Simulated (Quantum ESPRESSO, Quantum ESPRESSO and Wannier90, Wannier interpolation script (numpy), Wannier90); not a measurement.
**AlCo: intrinsic spin Hall effect**

How well does AlCo turn a charge current into a spin current?

Main program and level: Quantum ESPRESSO and Wannier90; PBE, plane waves, spinors with spin–orbit coupling; Wannier interpolation.

**1. Starting point**

Symmetry: Pm-3m, No. 221, cubic system. Conventional cell: a = 2.819 Å, b = 2.819 Å, c = 2.819 Å, α = 90.00°, β = 90.00°, γ = 90.00°. Nearest to Al lie 8 Co at 2.44 Å. Nearest to Co lie 8 Al at 2.44 Å. Farther neighbours are not listed.

The cell is taken from the Materials Project. The cell comes from a database of computed structures and need not be a phase that has been made.

**2. SCF on spinors**

Without spin–orbit coupling the spin Hall conductivity of a non-magnetic crystal vanishes, so the run uses two-component states. It also sets the energy scale for the windows of the Wannier step.

Contents of scf.in:

```
&control
  calculation = 'scf', prefix = 'w', outdir = './tmp', pseudo_dir = './pseudo'
/
&system
  ibrav = 0, nat = 2, ntyp = 2
  ecutwfc = 82
  occupations = 'smearing', smearing = 'fd', degauss = 0.003675
  nbnd = 37
  noncolin = .true., lspinorb = .true.
/
&electrons
  conv_thr = 1e-09, mixing_beta = 0.4, mixing_mode = 'plain', electron_maxstep = 100
/
CELL_PARAMETERS angstrom
 2.81940321 0.00000000 0.00000000
 0.00000000 2.81940321 0.00000000
 0.00000000 0.00000000 2.81940321
ATOMIC_SPECIES
 Al 1.0 Al.upf
 Co 1.0 Co.upf
ATOMIC_POSITIONS crystal
 Al 0.00000000 0.00000000 0.00000000
 Co 0.50000000 0.50000000 0.50000000
K_POINTS automatic
 7 7 7 0 0 0
```

On the command line:

```
> OMP_NUM_THREADS=1 mpirun -n 4 pw.x -nk 4 -in scf.in > scf.out
```

The log of the run:

```text
[excerpt: banner, timings and solver notes left out]
Program PWSCF v.7.5 starts
     bravais-lattice index     =            0
     lattice parameter (alat)  =       5.3279  a.u.
     unit-cell volume          =     151.2405 (a.u.)^3
     number of atoms/cell      =            2
     number of atomic types    =            2
     number of electrons       =        20.00
     number of Kohn-Sham states=           37
     kinetic-energy cutoff     =      82.0000  Ry
     charge density cutoff     =     328.0000  Ry
     scf convergence threshold =      1.0E-09
     mixing beta               =       0.4000
     number of iterations used =            8  plain     mixing
     Exchange-correlation= PBE
                           (   1   4   3   4   0   0   0)
     Non magnetic calculation with spin-orbit
     celldm(1)=   5.327900  celldm(2)=   0.000000  celldm(3)=   0.000000
     celldm(4)=   0.000000  celldm(5)=   0.000000  celldm(6)=   0.000000
     crystal axes: (cart. coord. in units of alat)
               a(1) = (   1.000000   0.000000   0.000000 )
               a(2) = (   0.000000   1.000000   0.000000 )
               a(3) = (   0.000000   0.000000   1.000000 )
     reciprocal axes: (cart. coord. in units 2 pi/alat)
               b(1) = (  1.000000  0.000000  0.000000 )
               b(2) = (  0.000000  1.000000  0.000000 )
               b(3) = (  0.000000  0.000000  1.000000 )
     PseudoPot. # 1 for Al read from file:
     ./pseudo/Al.upf
     Pseudo is Norm-conserving + core correction, Zval =  3.0
     Generated using ONCVPSP code by D. R. Hamann
     PseudoPot. # 2 for Co read from file:
     ./pseudo/Co.upf
     Pseudo is Norm-conserving + core correction, Zval = 17.0
     Generated using ONCVPSP code by D. R. Hamann
     atomic species   valence    mass     pseudopotential
     Al                3.00     1.00000     Al( 1.00)
     Co               17.00     1.00000     Co( 1.00)
     48 Sym. Ops., with inversion, found
   Cartesian axes
     site n.     atom                  positions (alat units)
         1        Al     tau(   1) = (   0.0000000   0.0000000   0.0000000  )
         2        Co     tau(   2) = (   0.5000000   0.5000000   0.5000000  )
     number of k points=    20  Fermi-Dirac smearing, width (Ry)=  0.0037
                       cart. coord. in units 2pi/alat
        k(    1) = (   0.0000000   0.0000000   0.0000000), wk =   0.0029155
        k(    2) = (   0.0000000   0.0000000   0.1428571), wk =   0.0174927
[... cut ...]
     8.2249   8.2249  12.0947  12.0947  12.1585  12.1585  13.4553  13.4553
    13.6609  13.6609  13.7016  13.7016  18.1454  18.1454  18.1700  18.1700
    20.3655  20.3655  25.0171  25.0171  25.0649  25.0649  26.4718  26.4718
    34.0080  34.0081  35.2162  35.2261  35.2333
          k = 0.2857 0.2857 0.4286 (  1885 PWs)   bands (ev):
   -79.5542 -79.5542 -44.1007 -44.1007 -42.2671 -42.2671 -42.2549 -42.2549
     9.5191   9.5191  11.3089  11.3089  12.0053  12.0053  13.5723  13.5723
    13.6860  13.6860  14.5177  14.5177  16.1722  16.1722  19.8512  19.8512
    21.1183  21.1183  22.1893  22.1893  23.3084  23.3084  26.8296  26.8296
    31.4959  31.4959  36.2447  36.2447  38.4393
          k = 0.2857 0.4286 0.4286 (  1883 PWs)   bands (ev):
   -79.5530 -79.5530 -44.1046 -44.1046 -42.2715 -42.2715 -42.2593 -42.2593
    10.3180  10.3180  11.5289  11.5289  11.5936  11.5936  13.5749  13.5749
    14.5977  14.5977  14.9838  14.9838  16.3357  16.3357  18.3824  18.3824
    19.9456  19.9456  22.0852  22.0852  23.9135  23.9135  24.4947  24.4947
    28.7358  28.7358  38.3960  38.3960  41.4430
          k = 0.4286 0.4286 0.4286 (  1881 PWs)   bands (ev):
   -79.5519 -79.5519 -44.1085 -44.1085 -42.2699 -42.2699 -42.2699 -42.2699
    10.8732  10.8732  11.2905  11.2905  11.3253  11.3253  14.7007  14.7007
    14.7275  14.7275  16.0154  16.0154  17.7356  17.7356  17.7870  17.7870
    19.7523  19.7523  21.3435  21.3435  21.3481  21.3481  22.3757  22.3757
    26.0328  26.0328  42.3374  42.3387  42.3423
     the Fermi energy is    15.2049 ev
!    total energy              =    -310.75052613 Ry
     estimated scf accuracy    <          5.8E-11 Ry
     smearing contrib. (-TS)   =      -0.00027971 Ry
     internal energy E=F+TS    =    -310.75024642 Ry
     The total energy is F=E-TS. E is the sum of the following terms:
     one-electron contribution =    -181.15379553 Ry
     hartree contribution      =     102.89027734 Ry
     xc contribution           =     -58.43839119 Ry
     ewald contribution        =    -174.04833704 Ry
     convergence has been achieved in  10 iterations
     XML data file, charge density, pseudopotentials, collected wavefunctions
     Called by init_run:
     Called by electrons:
     Called by c_bands:
     Called by *egterg:
     Called by h_psi:
                                        0.00s GPU  (     176 calls)
     General routines
     Parallel routines
=------------------------------------------------------------------------------=
   JOB DONE.
=------------------------------------------------------------------------------=
=------------------------------------------------------------------------------=
   JOB DONE.
=------------------------------------------------------------------------------=
```

Wall time 6.3 s (4 MPI ranks of AMD EPYC 9R45, shared host).

Numbers from this step:

```yaml
fermi_energy: 15.20 eV
```

The run, held to time reversal, converged; its Fermi energy lies at 15.20 eV on this program's zero.

**3. Reference path**

A path that lies mostly off the mesh serves as the test of the interpolation.

Contents of bands.in:

```
&control
  calculation = 'bands', prefix = 'w', outdir = './tmp', pseudo_dir = './pseudo', verbosity = 'low'
/
&system
  ibrav = 0, nat = 2, ntyp = 2
  ecutwfc = 82
  occupations = 'smearing', smearing = 'fd', degauss = 0.003675
  nbnd = 37
  noncolin = .true., lspinorb = .true.
/
&electrons
  conv_thr = 1e-09, mixing_beta = 0.4, mixing_mode = 'plain', electron_maxstep = 100, diago_full_acc = .true.
/
CELL_PARAMETERS angstrom
 2.81940321 0.00000000 0.00000000
 0.00000000 2.81940321 0.00000000
 0.00000000 0.00000000 2.81940321
ATOMIC_SPECIES
 Al 1.0 Al.upf
 Co 1.0 Co.upf
ATOMIC_POSITIONS crystal
 Al 0.00000000 0.00000000 0.00000000
 Co 0.50000000 0.50000000 0.50000000
K_POINTS crystal_b
6
 0.00000000 0.00000000 0.00000000 10
 0.00000000 0.50000000 0.00000000 10
 0.50000000 0.50000000 0.00000000 10
 0.00000000 0.00000000 0.00000000 10
 0.50000000 0.50000000 0.50000000 10
 0.00000000 0.50000000 0.00000000 10
```

On the command line:

```
> OMP_NUM_THREADS=1 mpirun -n 4 pw.x -nk 4 -in bands.in > bands.out
```

The log of the run:

```text
[excerpt: banner, timings and solver notes left out]
[banner, memory and clock lines left out]
     bravais-lattice index     =            0
     lattice parameter (alat)  =       5.3279  a.u.
     unit-cell volume          =     151.2405 (a.u.)^3
     number of atoms/cell      =            2
     number of atomic types    =            2
     number of electrons       =        20.00
     number of Kohn-Sham states=           37
     kinetic-energy cutoff     =      82.0000  Ry
     charge density cutoff     =     328.0000  Ry
     Exchange-correlation= PBE
[...]
31.1386  31.1386  32.3753  32.3753  32.6661
          k = 0.0000 0.5000 0.0000 (  1888 PWs)   bands (ev):
   -79.5582 -79.5582 -44.0874 -44.0874 -42.2634 -42.2634 -42.2275 -42.2275
     8.3617   8.3617   8.4504   8.4504  12.7435  12.7435  13.4559  13.4559
    13.5278  13.5278  14.5353  14.5353  15.4446  15.4446  23.7052  23.7052
    26.0042  26.0042  26.1014  26.1014  27.2193  27.2193  27.2746  27.2746
    30.5556  30.5556  31.9189  31.9189  32.0981
     XML data file, pseudopotentials, collected wavefunctions
                                        0.00s GPU  (     485 calls)
                                        0.00s GPU  (     485 calls)
```

Wall time 9.4 s (4 MPI ranks); 37 s of CPU time.

**4. Non-self-consistent run**

This interface needs every point of a uniform mesh, without symmetry, and many empty states for the outer window.

Contents of nscf.in:

```
&control
  calculation = 'nscf', prefix = 'w', outdir = './tmp', pseudo_dir = './pseudo', verbosity = 'low'
/
&system
  ibrav = 0, nat = 2, ntyp = 2
  ecutwfc = 82
  occupations = 'smearing', smearing = 'fd', degauss = 0.003675
  nbnd = 62
  noncolin = .true., lspinorb = .true.
  nosym = .true., noinv = .true.
/
&electrons
  conv_thr = 1e-09, mixing_beta = 0.4, mixing_mode = 'plain', electron_maxstep = 100, diago_full_acc = .true.
/
CELL_PARAMETERS angstrom
 2.81940321 0.00000000 0.00000000
 0.00000000 2.81940321 0.00000000
 0.00000000 0.00000000 2.81940321
ATOMIC_SPECIES
 Al 1.0 Al.upf
 Co 1.0 Co.upf
ATOMIC_POSITIONS crystal
 Al 0.00000000 0.00000000 0.00000000
 Co 0.50000000 0.50000000 0.50000000
K_POINTS crystal
125
 0.0000000000 0.0000000000 0.0000000000 0.00800000
 0.0000000000 0.0000000000 0.2000000000 0.00800000
 0.0000000000 0.0000000000 0.4000000000 0.00800000
 ... (the rest of the uniform mesh)
```

On the command line:

```
> OMP_NUM_THREADS=1 mpirun -n 4 pw.x -nk 4 -in nscf.in > nscf.out
```

The log of the run:

```text
[excerpt: banner, timings and solver notes left out]
[banner, memory and clock lines left out]
     bravais-lattice index     =            0
     lattice parameter (alat)  =       5.3279  a.u.
     unit-cell volume          =     151.2405 (a.u.)^3
     number of atoms/cell      =            2
     number of atomic types    =            2
     number of electrons       =        20.00
     number of Kohn-Sham states=           62
     kinetic-energy cutoff     =      82.0000  Ry
     charge density cutoff     =     328.0000  Ry
[...]
Dense  grid:    15203 G-vectors     FFT dimensions: (  32,  32,  32)
     The potential is recalculated from file :
     ./tmp/w.save/charge-density
     Starting wfcs are   28 randomized atomic wfcs +   34 random wfcs
     Band Structure Calculation
     End of band structure calculation
     Number of k-points >= 100: set verbosity='high' to print the bands.
     the Fermi energy is    15.2473 ev
     (compare with:    15.2049 eV, computed in scf)
     XML data file, pseudopotentials, collected wavefunctions
                                        0.00s GPU  (    1106 calls)
                                        0.00s GPU  (    1106 calls)
```

Run time: 40 s. Hardware: 4 MPI ranks.

**5. The interface to Wannier90**

Overlaps between neighbouring points give spreads and the position operator; the spin matrices serve the spin current.

Contents of pw2wan.in:

```
&inputpp
  outdir = './tmp', prefix = 'w', seedname = 'w'
  write_mmn = .true., write_amn = .true., write_spn = .true., spn_formatted = .true.
/
```

On the command line:

```
> OMP_NUM_THREADS=1 mpirun -n 4 pw2wannier90.x -in pw2wan.in > pw2wannier90.out
```

The log of the run:

```text
[excerpt: banner, timings and solver notes left out]
[banner, memory and clock lines left out]
     Reading nscf_save data
     ./tmp/w.save/
     IMPORTANT: XC functional enforced from input :
     Exchange-correlation= PBE
                           (   1   4   3   4   0   0   0)
     Any further DFT definition will be discarded
     Please, verify this is what you really want
     Reading collected, re-writing distributed wavefunctions
      Spin CASE ( non-collinear )
  Wannier mode is: standalone
  -----------------
  *** Reading nnkp
  -----------------
[...]
0.000000    0.000000    0.000000  1  1  1    1.000000
[... cut ...]
  *** Compute  A projections
  Number of local k points =      125
  AMN calculated
  ---------------
  *** Compute  M
  ---------------
  Number of local k points =      125
  MMN calculated
  ------------------
  *** Compute  Spin
  ------------------
  Number of local k points =      125
  SPIN calculated
  *** Orbital terms are not computed
  *** SHC terms are not computed
  ----------------
  *** Write bands
  ----------------
  *** Plot info is not printed
  *** Parity info is not printed
  ------------
  *** Stop pp
  ------------
     Internal routines:
     Internal routines:
```

It took 12 s on 4 MPI ranks; 46 s of CPU time.

**6. Wannier90**

The subspace is chosen for smoothness across the zone with the frozen states kept; with no localisation steps the functions are the projections of the trial orbitals on that subspace.

Contents of w.win:

```
num_wann = 26
num_bands = 54
exclude_bands = 1-8
dis_win_max = 55.47
dis_froz_max = 18.2
dis_num_iter = 100
dis_conv_tol = 1e-7
dis_mix_ratio = 0.8
num_iter = 0
conv_tol = 1e-6
conv_window = 4
num_print_cycles = 50
guiding_centres = true
spinors = true
spn_formatted = true
write_u_matrices = true
begin projections
f=0.000000,0.000000,0.000000:s;p
f=0.500000,0.500000,0.500000:s;p;d
end projections
begin unit_cell_cart
ang
 2.81940321 0.00000000 0.00000000
 0.00000000 2.81940321 0.00000000
 0.00000000 0.00000000 2.81940321
end unit_cell_cart
begin atoms_frac
Al 0.00000000 0.00000000 0.00000000
Co 0.50000000 0.50000000 0.50000000
end atoms_frac
mp_grid = 5 5 5
begin kpoints
 0.0000000000 0.0000000000 0.0000000000
 0.0000000000 0.0000000000 0.2000000000
 0.0000000000 0.0000000000 0.4000000000
 ... (the rest of the uniform mesh)
end kpoints
```

On the command line:

```
> OMP_NUM_THREADS=1 mpirun -n 4 wannier90.x w > wannier90.out
```

The log of the run:

```text
[excerpt: banners, tables of k-points and intermediate centres left out]
                                    SYSTEM
                                    ------
                              Lattice Vectors (Ang)
                    a_1     2.819403   0.000000   0.000000
                    a_2     0.000000   2.819403   0.000000
                    a_3     0.000000   0.000000   2.819403
                   Unit Cell Volume:      22.41153  (Ang^3)
                        Reciprocal-Space Vectors (Ang^-1)
                    b_1     2.228552   0.000000   0.000000
                    b_2     0.000000   2.228552   0.000000
                    b_3     0.000000   0.000000   2.228552
 *----------------------------------------------------------------------------*
 |   Site       Fractional Coordinate          Cartesian Coordinate (Ang)     |
 +----------------------------------------------------------------------------+
 | al   1   0.00000   0.00000   0.00000   |    0.00000   0.00000   0.00000    |
 | co   1   0.50000   0.50000   0.50000   |    1.40970   1.40970   1.40970    |
 *----------------------------------------------------------------------------*
                                ------------
                                K-POINT GRID
                                ------------
             Grid size =  5 x  5 x  5      Total points =  125
 *---------------------------------- MAIN ------------------------------------*
 |  Number of Wannier Functions               :                26             |
 |  Number of Objective Wannier Functions     :                26             |
 |  Number of input Bloch states              :                54             |
[... cut ...]
 *------------------------------- WANNIERISE ---------------------------------*
[... further iterations ...]
 | Iter  Delta Spread     RMS Gradient      Spread (Ang^2)            |<-- CONV
 +--------------------------------------------------------------------+<-- CONV
 Initial State
      0     0.306E+02     0.0000000000       30.6449794260             <-- CONV
 Final State
  WF centre and spread    1  ( -0.000000, -0.000000,  0.000000 )     1.48068365
  WF centre and spread    2  (  0.000000, -0.000000, -0.000000 )     1.48068365
  WF centre and spread    3  (  0.000000, -0.000000,  0.000000 )     1.45553851
  WF centre and spread    4  ( -0.000000,  0.000000,  0.000000 )     1.45553851
  WF centre and spread    5  (  0.000000,  0.000000,  0.000000 )     1.45553855
  WF centre and spread    6  ( -0.000000, -0.000000, -0.000000 )     1.45553855
  WF centre and spread    7  ( -0.000000,  0.000000, -0.000000 )     1.45553855
  WF centre and spread    8  (  0.000000,  0.000000, -0.000000 )     1.45553855
  WF centre and spread    9  (  1.409702,  1.409702,  1.409702 )     1.60811982
  WF centre and spread   10  (  1.409702,  1.409702,  1.409702 )     1.60811982
  WF centre and spread   11  (  1.409702,  1.409702,  1.409702 )     1.67233118
  WF centre and spread   12  (  1.409702,  1.409702,  1.409702 )     1.67233118
  WF centre and spread   13  (  1.409702,  1.409702,  1.409702 )     1.67233135
  WF centre and spread   14  (  1.409702,  1.409702,  1.409702 )     1.67233135
  WF centre and spread   15  (  1.409702,  1.409702,  1.409702 )     1.67233135
  WF centre and spread   16  (  1.409702,  1.409702,  1.409702 )     1.67233135
  WF centre and spread   17  (  1.409702,  1.409702,  1.409702 )     0.57226441
  WF centre and spread   18  (  1.409702,  1.409702,  1.409702 )     0.57226441
  WF centre and spread   19  (  1.409702,  1.409702,  1.409702 )     0.56851598
  WF centre and spread   20  (  1.409702,  1.409702,  1.409702 )     0.56851598
  WF centre and spread   21  (  1.409702,  1.409702,  1.409702 )     0.56851598
  WF centre and spread   22  (  1.409702,  1.409702,  1.409702 )     0.56851598
  WF centre and spread   23  (  1.409702,  1.409702,  1.409702 )     0.57226442
  WF centre and spread   24  (  1.409702,  1.409702,  1.409702 )     0.57226442
  WF centre and spread   25  (  1.409702,  1.409702,  1.409702 )     0.56851598
  WF centre and spread   26  (  1.409702,  1.409702,  1.409702 )     0.56851598
  Sum of centres and spreads ( 25.374629, 25.374629, 25.374629 )    30.64497943
         Spreads (Ang^2)       Omega I      =    17.454562797
        ================       Omega D      =     0.000008088
                               Omega OD     =    13.190408541
    Final Spread (Ang^2)       Omega Total  =    30.644979426
 Writing checkpoint file w.chk... done
 *---------------------------------------------------------------------------*
 |                               PLOTTING                                    |
 *---------------------------------------------------------------------------*
 All done: wannier90 exiting
```

Read from the output:

| Quantity | Value |
| --- | --- |
| gauge-invariant spread | 17.45 Å² |
| diagonal spread | 8.09e-6 Å² |
| off-diagonal spread | 13.19 Å² |
| total spread | 30.64 Å² |

[end of part 1 of 2]

[Logs and program files are shortened in this print: banners, set-up blocks, solver, clock and traceback lines can be left out without a mark of their own.]

[Logs are printed without paths, hosts, clocks, repeated set-up lines and the standing remarks that a program may print on its own settings, such as how far it seeks lower states.]

[Hosts, paths, dates, database ids (printed as entryN), source tags and the programs' standing remarks are cut or masked in the printed files.]

[Where a cell is said to come from a database of computed structures, the database is the Materials Project.]

[Lattice constants of own cells that a recipe calls measured were typed without a cited source.]
